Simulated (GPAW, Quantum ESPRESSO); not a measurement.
# O K-edge XANES of Ca3GeO (Pm-3m), part 3 of 4

Do two independent programs agree on the O K edge of Ca3GeO (Pm-3m)? The same cell and functional are run with XSpectra and with GPAW.

Quantum ESPRESSO 7.5 and GPAW 26.7.0; core-hole supercells, plane-wave PAW LDA.

So far. Step 8 (Spectrum with XCH, O atom 5 (Quantum ESPRESSO)): The total-energy difference is 535.15 eV. One term is added: -8.83 eV, since the hole is spin-paired here and a spin-polarised one costs that much less in the free atom (computed apart). The photon energy is then 526.32 eV. The functional leaves an error in such absolute values: in the free atom LDA prices this hole 4.1 eV below PBE (computed apart), and PBE is itself good to a few eV.

### 9. Another broadening

Level of this step: X-ray absorption near-edge structure, plane-wave PAW LDA, one-electron final states by a Lanczos continued fraction (Quantum ESPRESSO).

The final state's lifetime shortens with energy, so measured features broaden above the edge; the saved Lanczos coefficients are redrawn with a width that grows.

xspectra_plot.in

```
&input_xspectra
   calculation='xanes_dipole', edge='K'
   prefix='x', outdir='tmp', xiabs=3, xe0=9.0934
   xonly_plot=.true., x_save_file='xanes.sav'
   xniter=3000, xcheck_conv=20, xerror=0.005
   xcoordcrys=.false., xepsilon(1)=1, xepsilon(2)=0, xepsilon(3)=0
/
&plot
   xnepoint=413, xemin=-10, xemax=45, terminator=.true., cut_occ_states=.true.
   gamma_mode='variable', gamma_energy(1)=4, gamma_energy(2)=25, gamma_value(1)=0.3, gamma_value(2)=2.5
/
&pseudos
   filecore='../O.wfc'
/
&cut_occ
   cut_desmooth=0.1, cut_stepl=0.05, cut_stepu=0.05, cut_ierror=1e-5
/
6 6 6 0 0 0
```

Launch:

```bash
$ OMP_NUM_THREADS=1 xspectra.x -in xspectra_plot.in > xspectra_plot.out
```

Numbers of over 12 decimals in the logs are rounded to 6 here.

What it wrote:

```text
     [... banner and references ...]
Reading input_file
     -------------------------------------------------------------------------

     calculation: xanes_dipole

     xonly_plot: TRUE
        => only the spectrum plot

     main plot parameters:
        cut_occ_states: TRUE
        gamma_mode:  variable
        -> first, constant up to point ( 4.00, 0.30) [eV]
        -> then, linear up to point (25.00, 2.50) [eV]
        -> finally, constant up to xemax
        xemin [eV]: -10.00
        xemax [eV]:  45.00
        xnepoint:  413
[...]
xemin [eV]: -10.00
        xemax [eV]:  45.00
        xnepoint:  413
        energy-dependent broadening parameter:
         -> first, constant up to point ( 4.00, 0.30) [eV]
         -> then, linear up to point (25.00, 2.50) [eV]
         -> finally, constant up to xemax
        Core level energy [eV]:  -543.1
         (from electron binding energy of neutral atoms in X-ray data booklet)

     Cross-section successfully written in xanes.dat

     -------------------------------------------------------------------------
                                END JOB XSpectra
     -------------------------------------------------------------------------
[key lines of the parts left out:]
Fermi level [eV]:   9.4292
```

The job ended after 2.7 s (1 MPI rank of Arm Neoverse V2, shared host; peak memory 0.05 GiB).

With a Lorentzian half width 0.3 eV up to 4 eV, rising linearly to 2.5 eV at 25 eV, the maxima are 0.7 eV (1.79), 3.9 eV (2.73), 6.8 eV (1.11), 13.9 eV (0.86) and 21.0 eV (0.86).

### 10. Ground state of the crystal (GPAW)

The second program starts from its own ground state, on the same cell and functional.

scf.py

```python
import numpy as np
from ase import Atoms
from ase.parallel import parprint, paropen
from gpaw import GPAW, PW, FermiDirac, Mixer, MixerDif, setup_paths
from gpaw.test import gen
setup_paths.insert(0, '.')
gen('O', name='nch1s', xcname='LDA', corehole=(1, 0, 0), write_xml=True)
from gpaw.mpi import world
world.barrier()

atoms = Atoms('GeCa3O',
    cell=[[4.728, 0, 0],
     [0, 4.728, 0],
     [0, 0, 4.728]],
    scaled_positions=[[0, 0, 0],
     [0.5, 0, 0.5],
     [0, 0.5, 0.5],
     [0.5, 0.5, 0],
     [0.5, 0.5, 0.5]],
    pbc=True)
atoms.calc = calc = GPAW(legacy_gpaw=True, mode=PW(500, force_complex_dtype=True), xc='LDA', setups={4: 'nch1s'},
    kpts={'size': (5, 5, 5), 'gamma': True}, occupations=FermiDirac(0.05),
    charge=0, mixer=Mixer(0.1, 5, 50), maxiter=150,
    convergence={'density': 0.0001, 'eigenstates': 1e-6}, txt='scf.txt')
energy = atoms.get_potential_energy() + calc.get_reference_energy()
ef = calc.get_fermi_level()
out = dict(energy=energy, fermi=ef, forces=atoms.get_forces().tolist())
parprint(f'all-electron energy {energy:.4f} eV, Fermi level {ef:.4f} eV')
ev = np.array([[calc.get_eigenvalues(k, s) for k in range(len(calc.get_ibz_k_points()))] for s in range(calc.get_number_of_spins())])
out['homo'], out['lumo'], out['counts'] = ev[ev < ef].max(), ev[ev > ef].min(), sorted(set((ev < ef).sum((0, 2)).tolist()))
out['filled'] = (ev[:, 0] < ef).sum(1).tolist()
import json
with paropen('out.json', 'w') as f:
    json.dump(out, f)
```

Launch:

```bash
$ OMP_NUM_THREADS=1 mpirun -n 4 gpaw python scf.py
```

What it wrote:

```text
Input parameters:
  convergence: {density: 0.0001,
                eigenstates: 1e-06}
  kpts: {gamma: True,
         size: (5, 5, 5)}
  maxiter: 150
  mixer: {backend: pulay,
          beta: 0.1,
          method: separate,
          nmaxold: 5,
          weight: 50}
  mode: {ecut: 500.0,
         force_complex_dtype: True,
         name: pw}
  occupations: {fixmagmom: False,
                name: fermi-dirac,
[...]
2s(2) :    -0.872866     1.079797
*s    :     0.127134
2p(4) :    -0.337925     0.876472
*p    :     0.662075
*d    :     0.000000
--------------------------------

Diagonalizing with gridspacing h=0.050

state   all-electron     PAW
-------------------------------
2s:      -0.872866    -0.873954
2p:      -0.337925    -0.341740
*d:                    0.050276
*f:                    0.077289
-------------------------------
all-electron energy -114471.0182 eV, Fermi level 6.2354 eV
[key lines of the parts left out:]
Converged after 16 iterations.
Dipole moment: (-0.000000, -0.000000, -0.000000) |e|*Ang
Free energy:    -26.055223
Fermi level: 6.23536
```

The mesh shows no gap, so the system is treated as a metal and the core electron is put at the Fermi level (neutral cell).

### 11. Spectrum without a core hole, O atom 5 (GPAW)

Without a hole the spectrum is the empty density of states of the right symmetry on the absorber, weighted by matrix elements. It needs only the small cell and serves as the baseline. The data set with a hole of occupation 0 only carries the core orbital.

xas.py

```python
import numpy as np
from ase import Atoms
from ase.parallel import parprint, paropen
from gpaw import GPAW, PW, FermiDirac, Mixer, MixerDif, setup_paths
from gpaw.test import gen
setup_paths.insert(0, '.')
gen('O', name='nch1s', xcname='LDA', corehole=(1, 0, 0), write_xml=True)
from gpaw.mpi import world
world.barrier()

atoms = Atoms('GeCa3O',
    cell=[[4.728, 0, 0],
     [0, 4.728, 0],
     [0, 0, 4.728]],
    scaled_positions=[[0, 0, 0],
     [0.5, 0, 0.5],
     [0, 0.5, 0.5],
     [0.5, 0.5, 0],
     [0.5, 0.5, 0.5]],
    pbc=True)
atoms.calc = calc = GPAW(legacy_gpaw=True, mode=PW(500, force_complex_dtype=True), xc='LDA', setups={4: 'nch1s'},
    kpts={'size': (7, 7, 7), 'gamma': True}, occupations=FermiDirac(0.1),
    charge=0, mixer=Mixer(0.1, 5, 50), maxiter=150,
    convergence={'density': 0.0001, 'eigenstates': 1e-6}, txt='scf.txt')
energy = atoms.get_potential_energy() + calc.get_reference_energy()
ef = calc.get_fermi_level()
out = dict(energy=energy, fermi=ef, forces=atoms.get_forces().tolist())
parprint(f'all-electron energy {energy:.4f} eV, Fermi level {ef:.4f} eV')
ev = np.array([[calc.get_eigenvalues(k, s) for k in range(len(calc.get_ibz_k_points()))] for s in range(calc.get_number_of_spins())])
out['homo'], out['lumo'], out['counts'] = ev[ev < ef].max(), ev[ev > ef].min(), sorted(set((ev < ef).sum((0, 2)).tolist()))
out['filled'] = (ev[:, 0] < ef).sum(1).tolist()

from ase.units import Ha
from gpaw.xas import dipole_matrix_elements
nb = int(calc.get_number_of_electrons() / 2) + 66
top, nb = nb, nb + 8 + nb // 12
nscf = calc.fixed_density(kpts={'size': (7, 7, 7), 'gamma': True}, nbands=nb,
    convergence={'bands': top, 'eigenstates': 1e-5}, maxiter=60, txt='nscf.txt')
cell = atoms.cell.array
ops = [cell.T @ U.T @ np.linalg.inv(cell.T) for U in nscf.wfs.kd.symmetry.op_scc]
E = np.arange(-25, 34, 0.1)
fwhm = np.interp(E, [4, 25], [0.9, 3.5])
Y, X, zero, highest = 0, 0, 1e9, 1e9
for spin in range(nscf.get_number_of_spins()):
    wfs = nscf.wfs
    A = dipole_matrix_elements(wfs.setups[4])
    eps = np.zeros((wfs.kd.nibzkpts, nb))
    d = np.zeros((3, A.shape[1], wfs.kd.nibzkpts, nb), complex)
    for kpt in wfs.kpt_u:
        if kpt.s == spin and 4 in kpt.P_ani:
            eps[kpt.k] = kpt.eps_n * Ha
            d[:, :, kpt.k] = (kpt.weight * wfs.nspins / 2) ** 0.5 * np.inner(A, kpt.P_ani[4])
    world.sum(eps)
    world.sum(d)
    T = np.einsum('amkn,bmkn->abkn', d, d.conj()).real
    T = sum(np.einsum('ai,ijkn,bj->abkn', R, T, R) for R in ops) / len(ops)
    empty = eps > ef
    zero, highest = min(zero, eps[empty].min()), min(highest, eps[:, top - 1].min())
    lines = [(eps, T, empty)] if spin == 0 else lines + [(eps, T, empty)]
for eps, T, empty in lines:
    f = np.einsum('aakn->akn', T).reshape(3, -1)
    x = eps.ravel() - zero
    w = np.interp(x, E, fwhm) / 2.35482
    g = np.exp(-0.5 * ((E[:, None] - x) / w) ** 2) / (w * (2 * np.pi) ** 0.5)
    Y = Y + (f * empty.ravel()) @ g.T
    X = X + (f * ~empty.ravel()) @ g.T
out.update(E=E.round(2).tolist(), xas=Y.tolist(), xes=X.tolist(), zero=zero, valid=highest - zero, nk=len(eps), nb=nb)
for i in range(0, len(E), 10):
    parprint(f'{E[i]:7.2f}', *(f'{v:10.3e}' for v in Y[:, i]))
import json
with paropen('out.json', 'w') as f:
    json.dump(out, f)
```

Launch:

```bash
$ OMP_NUM_THREADS=1 mpirun -n 4 gpaw python xas.py
```

What it wrote:

```text
Input parameters:
  convergence: {density: 0.0001,
                eigenstates: 1e-06}
  kpts: {gamma: True,
         size: (7, 7, 7)}
  maxiter: 150
  mixer: {backend: pulay,
          beta: 0.1,
          method: separate,
          nmaxold: 5,
          weight: 50}
  mode: {ecut: 500.0,
         force_complex_dtype: True,
         name: pw}
  occupations: {fixmagmom: False,
                name: fermi-dirac,
[...]
*p    :     0.662075
*d    :     0.000000
--------------------------------

Diagonalizing with gridspacing h=0.050

state   all-electron     PAW
-------------------------------
2s:      -0.872866    -0.873954
2p:      -0.337925    -0.341740
*d:                    0.050276
*f:                    0.077289
-------------------------------
all-electron energy -114471.0360 eV, Fermi level 6.1926 eV
[...]
32.00  6.151e-05  6.151e-05  6.151e-05
  33.00  5.925e-05  5.925e-05  5.925e-05
[key lines of the parts left out:]
Converged after 17 iterations.
Dipole moment: (-0.000000, -0.000000, -0.000000) |e|*Ang
Free energy:    -26.075052
Fermi level: 6.19264
```

The O K spectrum, O atom 5, no core hole (energy from the lowest empty level; intensity scaled to a mean of 1 over the first 20 eV):

```
E (eV)  intensity
  -2.0       0.00
  -1.5       0.00
  -1.0       0.00
  -0.5       0.00
   0.0       0.01
   0.5       0.12
   1.0       0.69
   1.5       1.45
   2.0       1.49
   2.5       1.14
   3.0       1.10
   3.5       0.99
   4.0       0.82
   4.5       1.42
   5.0       2.50
   5.5       3.00
   6.0       2.53
   6.5       1.78
   7.0       1.29
   7.5       1.43
   8.0       1.63
   8.5       1.29
   9.0       0.74
   9.5       0.44
  10.0       0.39
  10.5       0.42
  11.0       0.45
  11.5       0.48
  12.0       0.54
  12.5       0.61
  13.0       0.69
  13.5       0.77
  14.0       0.85
  14.5       0.92
  15.0       0.94
  15.5       0.91
  16.0       0.84
  16.5       0.75
  17.0       0.69
  17.5       0.66
  18.0       0.66
  18.5       0.67
  19.0       0.69
  19.5       0.70
  20.0       0.72
  20.5       0.76
  21.0       0.82
  21.5       0.87
  22.0       0.90
  22.5       0.91
  23.0       0.91
  23.5       0.92
  24.0       0.92
  24.5       0.93
  25.0       0.93
  25.5       0.92
  26.0       0.90
  26.5       0.88
```

Main maxima below 24 eV (height): 1.8 eV (1.56), 5.5 eV (3.00), 8.0 eV (1.63) and 14.9 eV (0.94). 

The same matrix elements for filled bands give the O K emission of O atom 5 (ground-state approximation; energy from the lowest empty level, largest value 1):

```
E (eV)  emission
-24.00      0.00
-23.25      0.00
-22.50      0.00
-21.75      0.00
-21.00      0.00
-20.25      0.00
-19.50      0.00
-18.75      0.00
-18.00      0.00
-17.25      0.00
-16.50      0.00
-15.75      0.00
-15.00      0.00
-14.25      0.00
-13.50      0.00
-12.75      0.00
-12.00      0.00
-11.25      0.00
-10.50      0.00
 -9.75      0.00
 -9.00      0.00
 -8.25      0.00
 -7.50      0.00
 -6.75      0.00
 -6.00      0.23
 -5.25      0.93
 -4.50      0.72
 -3.75      0.06
 -3.00      0.01
 -2.25      0.03
 -1.50      0.02
 -0.75      0.01
  0.00      0.00
  0.75      0.00
  1.50      0.00
  2.25      0.00
  3.00      0.00
```

Emission maxima: -5.0 eV (1.00).

### 12. Supercell without a hole, the energy reference (GPAW)

Total energies of two programs can't be mixed, so the cell and mesh of GPAW's hole run get a reference energy of their own.

Changes to scf.py since step 10:

```diff
@@ -10,14 +10,19 @@
 
-atoms = Atoms('GeCa3O',
-    cell=[[4.728, 0, 0],
-     [0, 4.728, 0],
-     [0, 0, 4.728]],
+atoms = Atoms('Ge2Ca6O2',
+    cell=[[4.728, 0, 4.728],
+     [0, 4.728, 4.728],
+     [-4.728, 0, 4.728]],
     scaled_positions=[[0, 0, 0],
      [0.5, 0, 0.5],
+     [0.5, 0, 0],
+     [0, 0, 0.5],
+     [0, 0.5, 0],
+     [0.5, 0.5, 0.5],
      [0, 0.5, 0.5],
      [0.5, 0.5, 0],
-     [0.5, 0.5, 0.5]],
+     [0.25, 0.5, 0.75],
+     [0.75, 0.5, 0.25]],
     pbc=True)
-atoms.calc = calc = GPAW(legacy_gpaw=True, mode=PW(500, force_complex_dtype=True), xc='LDA', setups={4: 'nch1s'},
-    kpts={'size': (5, 5, 5), 'gamma': True}, occupations=FermiDirac(0.05),
+atoms.calc = calc = GPAW(legacy_gpaw=True, mode=PW(500, force_complex_dtype=True), xc='LDA', setups={8: 'nch1s'},
+    kpts={'size': (5, 5, 5), 'gamma': True}, occupations=FermiDirac(0.1),
     charge=0, mixer=Mixer(0.1, 5, 50), maxiter=150,
```

Launch:

```bash
$ OMP_NUM_THREADS=1 mpirun -n 4 gpaw python scf.py
```

What it wrote:

```text
Input parameters:
  convergence: {density: 0.0001,
                eigenstates: 1e-06}
  kpts: {gamma: True,
         size: (5, 5, 5)}
  maxiter: 150
  mixer: {backend: pulay,
          beta: 0.1,
          method: separate,
          nmaxold: 5,
          weight: 50}
  mode: {ecut: 500.0,
         force_complex_dtype: True,
         name: pw}
  occupations: {fixmagmom: False,
                name: fermi-dirac,
[...]
2s(2) :    -0.872866     1.079797
*s    :     0.127134
2p(4) :    -0.337925     0.876472
*p    :     0.662075
*d    :     0.000000
--------------------------------

Diagonalizing with gridspacing h=0.050

state   all-electron     PAW
-------------------------------
2s:      -0.872866    -0.873954
2p:      -0.337925    -0.341740
*d:                    0.050276
*f:                    0.077289
-------------------------------
all-electron energy -228942.0825 eV, Fermi level 6.2208 eV
[key lines of the parts left out:]
Converged after 16 iterations.
Dipole moment: (-0.000000, -0.000000, 0.000000) |e|*Ang
Free energy:    -52.158952
Fermi level: 6.22077
```

Reference energy: -228942.082 eV with the cores included.

(Part 3 of 4 ends here.)

[Banner, clock and machine lines of the logs are left out without a mark of their own.]

[Logs are printed without paths, hosts, clocks, repeated set-up lines and the standing remarks that a program may print on its own settings, such as how far it seeks lower states.]

[Hosts, paths, dates, database ids (printed as entryN), source tags and the programs' standing remarks are cut or masked in the printed files.]

[Lists of maxima count a maximum above −3 eV only where it reaches 4 % of the highest in the window and stands out from its surroundings by 2 % of it (1.5 % where it reaches 55 %); shoulders and weaker maxima are passed over, and of the rest the first, up to two pre-edge ones and the few strongest are named.]
